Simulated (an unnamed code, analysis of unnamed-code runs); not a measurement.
## Where V_Cl puts its levels in the gap of Li2ZnCl4 (Fd-3m)

Aim: at which Fermi levels does V_Cl in Li2ZnCl4 (Fd-3m) change its charge? The model is a cell of 56 host atoms with 1 Cl taken out.

Program: the unnamed code. Level of theory: place-levels on PBEsol runs: charge-transition levels and formation energies with image-charge correction and potential alignment at the atomic sites; PAW set soft_1. Results are calculated unless marked as measured.

### Step 1. Starting point

The cell holds 55 atoms: 16 Li, 8 Zn and 31 Cl. Its edges and angles: a = 10.232 Å, b = 10.232 Å, c = 10.232 Å, α = 90.0°, β = 90.0°, γ = 90.0°. It derives from Li2ZnCl4 (space group Fd-3m). Nearest the centre at fractional (0.378, 0.622, 0.622): Zn22 at 2.28 Å, Li12 at 2.52 Å, Li6 at 2.52 Å, Li1 at 2.52 Å, Cl50 at 3.52 Å, Cl55 at 3.52 Å, Cl32 at 3.52 Å, Cl40 at 3.62 Å.

Screening for the image-charge correction: ε∞ = 3.24, ε0 = 8.04, from a response run on this crystal (DFPT, PBEsol) at that run's own cell.

The cell's shortest repeat is 10.2 Å.

### Step 2. What was run first

Levels follow from differences of total energies between charge states, each relaxed by itself.

Each atom starts 0.05 Å or so off its site in a random direction: a symmetric start keeps its symmetry, and would miss off-centre moves and Jahn–Teller distortions. Forces are taken at the zone centre alone. The cell holds 1 electron fewer than the neutral one, with a uniform background that keeps it neutral on the whole.

The sampling was tested on the host first: at the k-points planned (1x1x1 Gamma-centred) its energy lies 0.006 eV an atom from the dense-mesh value, under the bound of 0.02 eV set for this test; that bounds the host's error, not the defect's.

One of the inputs; charge, spin and start change from state to state.

qp1.relax_smeared/input.yaml reads:

```yaml
crystal:
  lattice:
    - [10.23227833, 0.0, 0.0]
    - [0.0, 10.23227833, 0.0]
    - [0.0, 0.0, 10.23227833]
  atoms:
    - { symbol: Li, position: [0.375, 0.375, 0.625] }
    - { symbol: Li, position: [0.375, 0.875, 0.125] }
    - { symbol: Li, position: [0.875, 0.375, 0.125] }
[... 3 atom lines left out ...]
    - { symbol: Li, position: [0.875, 0.125, 0.375] }
[... 5 atom lines left out ...]
    - { symbol: Li, position: [0.125, 0.375, 0.875] }
[... 2 atom lines left out ...]
    - { symbol: Li, position: [0.625, 0.875, 0.875] }
[... 2 atom lines left out ...]
    - { symbol: Zn, position: [0.5, 0.0, 0.5] }
    - { symbol: Zn, position: [0.5, 0.5, 0.0] }
    - { symbol: Zn, position: [0.25, 0.25, 0.25] }
[... 1 atom line left out ...]
    - { symbol: Zn, position: [0.75, 0.25, 0.75] }
[... 5 atom lines left out ...]
    - { symbol: Cl, position: [0.37162796, 0.37162796, 0.87162796] }
    - { symbol: Cl, position: [0.37162796, 0.87162796, 0.37162796] }
[... 2 atom lines left out ...]
    - { symbol: Cl, position: [0.37837204, 0.37837204, 0.37837204] }
    - { symbol: Cl, position: [0.37837204, 0.87837204, 0.87837204] }
[... 6 atom lines left out ...]
    - { symbol: Cl, position: [0.12837204, 0.37162796, 0.62837204] }
[... 2 atom lines left out ...]
    - { symbol: Cl, position: [0.62837204, 0.87162796, 0.62837204] }
[... 1 atom line left out ...]
    - { symbol: Cl, position: [0.12837204, 0.62837204, 0.37162796] }
[... 1 atom line left out ...]
    - { symbol: Cl, position: [0.62837204, 0.62837204, 0.87162796] }
[... 1 atom line left out ...]
    - { symbol: Cl, position: [0.12162796, 0.87837204, 0.62162796] }
    - { symbol: Cl, position: [0.62162796, 0.37837204, 0.62162796] }
[... 2 atom lines left out ...]
    - { symbol: Cl, position: [0.12162796, 0.62162796, 0.87837204] }
[... 1 atom line left out ...]
    - { symbol: Cl, position: [0.62162796, 0.62162796, 0.37837204] }
  supercell: [1, 1, 1]
  defects: [{ vacancy: 25 }]
total_charge: 1
basis:
  ecutwfc: 420
  xc_grid: 2
hamiltonian:
  xc: pbesol
  pseudopotentials: { kind: paw, paw: { folder: soft_1 }, xc_functional: pbe }
kpoints:
  mp_grid: { grid: [1, 1, 1] }
scf:
  occupations: { method: fermi_dirac, width: 0.01 }
  max_iter: 60
output:
  forces: true
  charged_corrections: { epsilon: 3.24, static_epsilon: 8.04 }
relax:
  f_tol: 0.01
  max_steps: 80
  random_displacement: { amplitude: 0.05, seed: 410 }
checkpoint:
  write: "../qp1.relax_smeared.run"
  compress: false
  write_wavefunctions: true
  write_every: 100000
```

Run with:

```console
> dft run input.yaml --threads 4 --pin off --max-ram 7536MiB --backend cpu --events-out ev --progress --plain --runs-dir out
```

The run of this state that the levels use, under PBEsol:

qp1.point/input.yaml reads:

```yaml
crystal:
  checkpoint: "../qp1.relax_smeared.run"
  host: checkpoint
total_charge: 1
basis:
  ecutwfc: 420
  xc_grid: 2
hamiltonian:
  xc: pbesol
  pseudopotentials: { kind: paw, paw: { folder: soft_1 }, xc_functional: pbe }
kpoints:
  mp_grid: { grid: [1, 1, 1] }
scf:
  occupations: { method: fermi_dirac, width: 0.01 }
  max_iter: 60
output:
  forces: true
  eigenvalues: true
  charged_corrections:
    epsilon: 3.24
    static_epsilon: 8.04
    defect_position: [0.378372, 0.621628, 0.621628]
  eigenstates: { localisation: true }
  populations: true
  band_densities: [{ bands: [v1, v1] }, { bands: [c1, c1] }]
  write_density: true
  write_potential: true
  volumetric_format: npy
  elf: true
checkpoint:
  read: "../qp1.relax_smeared.run"
  write: "../qp1.point.run"
  compress: false
  write_wavefunctions: false
  write_every: 100000
```

Relaxations under PBEsol at the zone centre alone; times on 4 threads of Arm Neoverse V1, shared host:

```csv
charge,moment (μB),occupations,outcome,steps,largest displacement against the far atoms (Å),time
0,1,fermi-dirac,converged,6,0.25,77 s
+1,0,fermi-dirac,converged,8,0.96,51 s
```

Single points under PBEsol at the zone centre alone; times on 4 threads of Arm Neoverse V1, shared host:

```csv
charge,moment (μB),occupations,outcome,time
0,1,fermi-dirac,converged,18 s
+1,0,fermi-dirac,converged,6.2 s
```

Distances (Å) from the ideal centre to the nearest atoms after relaxation with PBEsol:

```csv
charge,moment (μB),1.,2.,3.,4.,5.,6.
0,1,Zn 2.08,Li 2.75,Li 2.75,Li 2.75,Cl 3.45,Cl 3.46
+1,0,Li 2.84,Li 2.85,Li 2.85,Zn 3.25,Cl 3.48,Cl 3.48
```

### Step 3. place-levels, PBEsol

A charged cell interacts with its images and the background, and its potential has another zero than the host's. place-levels removes the first by a point-charge model, screened by the static dielectric constant since the ions have relaxed around the charge, and the second by comparing potentials at atoms far from the defect.

The host is a run of the defect-free crystal in the same cutoffs, grids and k-points, so that basis and sampling errors cancel in part in the differences. Its band edges come from a run of the primitive cell that searches the zone for them. Chemical potentials are energies per atom of Cl (Cl2 molecule), run with the same functional and cutoff.

levels.point.yaml reads:

```yaml
host:
  run: host.point.run
  levels_from: { run: edges.point.run }
states: [q0_M1.point.run, qp1.point.run]
geometry_from:
  q0_M1.point.run: q0_M1.relax_smeared.run
  qp1.point.run: qp1.relax_smeared.run
  host.point.run: host.relax.run
chemical_potentials:
  Cl:
    energy: -1060.712045
    dataset: "<sha256 of the dataset>"
epsilon: 3.24
static_epsilon: 8.04
vertical:
  - { from: qp1.point.run, to: qp1.point_neutral.run }
```

Run with:

```console
> dft place-levels levels.point.yaml -- --threads 4 --pin off --max-ram 7536MiB
```

Numbers of over 12 decimals in the logs are rounded to 6 here.

Output:

```text
[... repeated set-up lines and file paths are left out, and long positions are rounded to six places ...]
(+1/0) 3.460 eV above the valence edge, 0.733 eV under the conduction edge
formation energy of charge +1: +0.177 eV with the Fermi level at the valence edge
formation energy of charge 0: +3.637 eV with the Fermi level at the valence edge
vertical +1 to 0: no energy, since no alignment is typed
  the change from vertical[0].from (qp1.point.run) to vertical[0].to (qp1.point_neutral.run): by its potential at epsilon 3.24 it stands at 0.166 0.833 0.833, with an rms radius of about 6.1 Å (3.5 3.5 3.5 Å across the planes of the cell's vectors); [...]
  edges by pbesol of host.levels_from (edges.point.run), its mesh sampled to repeats of 36.18 Å (the valence edge -0.009 eV and the conduction edge -0.003 eV from those of the host's own run), gap 4.193 eV; the host is sampled to repeats of 10.23 Å
  the defect's cells are sampled to repeats of 10.23 Å, like sampling
  charge +1: -62467.6466 eV with its correction of +0.047 eV, at epsilon 8.04, aligned at sites: -0.2262 eV, mean over 29 atomic sites at or beyond 5.12 Å from the defect at [0.3784, 0.6216, 0.6216], with +0.002744 for the charge's moments and without [...]
  charge 0: +0.013 eV for its dipole among its images, +0.000 omitted
  of states[1] (qp1.point.run): it parts from the run at its places by a charge that spreads by about 3.5 Å along one vector (1.8 Å or more is wide), by its potential at epsilon 3.24, taken for that of held ions (one typed too small widens it), where the cell [...]
  of states[0] (q0_M1.point.run): its only k-point is the zone centre, where a defect's energies can be off by tenths of an eV or more: see "From the zone centre to a mesh" in the quickstart; [...]
  of vertical[0].from (qp1.point.run): its only k-point is the zone centre, where a defect's energies can be off by tenths of an eV or more: see "From the zone centre to a mesh" in the quickstart; [...]
  of vertical[0].to (qp1.point_neutral.run): its only k-point is the zone centre, where a defect's energies can be off by tenths of an eV or more: see "From the zone centre to a mesh" in the quickstart
```

It took 0.25 s on 4 threads of Arm Neoverse V1, shared host.

Levels between the charges placed, in eV above the valence top:

```csv
,gap (eV),(+1/0)
PBEsol,4.19,3.46
```

Corrections by state:

```csv
charge,moment (μB),image terms and alignment (eV),band filling (eV),ε used,"over the lowest of its charge, as the program ranks them, band filling apart (eV)"
+1,0.0,0.047,-,8.04,0.000
0,1.0,0.013,-,-,0.000
```

The charged structures listed were also run neutral, and place-levels reads from each pair, by the potential or the spins, how wide the charge is by which they differ; that can be the carrier of either run.

```csv
charge,rms radius (Å),spread where it is widest against the cell (Å),wide from (Å),reading
+1,6.1,3.53,1.77,wide
```

The neutral runs of these pairs need not share the spin of the lowest neutral state, and very wide values only mean spread over the cell.

From the program's caveats on the states, each cut to its opening words:

- charge +1: it parts from the run at its places by a charge that spreads by about 3.5 Å along one vector (1.8 Å or more is wide), by its potential at epsilon 3.24, taken [...]
- charge +1, 0 (1 μB): its only k-point is the zone centre, where a defect's energies can be off by tenths of an eV or more
- charge 0 (1 μB): its displacements don't fall off away from the defect: farther atoms stand 0.018 Å off the host's places

Chemical potentials of the elements' reference phases, run alike. Formation energy by charge state (elemental references; gap 4.19 eV):

```csv
charge,at valence top (eV),at conduction bottom (eV),correction included (eV)
+1,0.18,4.37,0.05
0,3.64,3.64,0.01
```

```json
{"Fermi level (eV)": "0.00", "lowest formation energy (eV)": "0.18"}
{"Fermi level (eV)": "0.38", "lowest formation energy (eV)": "0.56"}
{"Fermi level (eV)": "0.76", "lowest formation energy (eV)": "0.94"}
{"Fermi level (eV)": "1.14", "lowest formation energy (eV)": "1.32"}
{"Fermi level (eV)": "1.52", "lowest formation energy (eV)": "1.70"}
{"Fermi level (eV)": "1.90", "lowest formation energy (eV)": "2.08"}
{"Fermi level (eV)": "2.29", "lowest formation energy (eV)": "2.47"}
{"Fermi level (eV)": "2.67", "lowest formation energy (eV)": "2.85"}
{"Fermi level (eV)": "3.05", "lowest formation energy (eV)": "3.23"}
{"Fermi level (eV)": "3.43", "lowest formation energy (eV)": "3.61"}
{"Fermi level (eV)": "3.81", "lowest formation energy (eV)": "3.64"}
{"Fermi level (eV)": "4.19", "lowest formation energy (eV)": "3.64"}
```

### Step 4. Outcome

```yaml
gap_of_the_host: 4.19 eV (PBEsol)
level_plus_1_over_0: 3.46 eV above the valence top
lowest_of_the_charges_placed_just_above_the_valence_top_0p02_ev: +1
lowest_of_the_charges_placed_just_below_the_conduction_bottom_0p02_ev: 0
lowest_formation_energy_at_mid_gap_of_the_charges_run_elemental_references: 2.27 eV
```

**Reading.** Of the charges placed (0 and +1), the lowest changes at 3.46 eV (+1/0) above the valence top, in a gap of 4.19 eV. Charges above +1 and below 0 were not placed, so these runs say nothing of levels that involve them. States placed: +1 at 0 μB; 0 at 1 μB. Other spin states or structures, where not listed, weren't placed. What this leaves open: sampling at the zone centre alone can move energies of charged and open-shell states by tenths of an eV or more in cells of this size; PBEsol makes the gap too small and tends to spread out bound carriers; where a gas molecule sets a chemical potential or the host's formation energy, its binding is uncorrected.

[Logs are printed without paths, hosts, clocks, repeated set-up lines and the standing remarks that a program may print on its own settings, such as how far it seeks lower states.]

[Hosts, paths, dates, database ids (printed as entryN), source tags and the programs' standing remarks are cut or masked in the printed files.]

[Where a table of states has a column of steps, it counts the stored structures, which are thinned; the runs took as many ionic steps or more.]

[A defect's name tells the site on which it was built; relaxed atoms can leave that site.]

[For some hosts the program warned that the k-mesh of the response run may be too coarse for force constants and the static dielectric constant; such warnings are not shown here.]
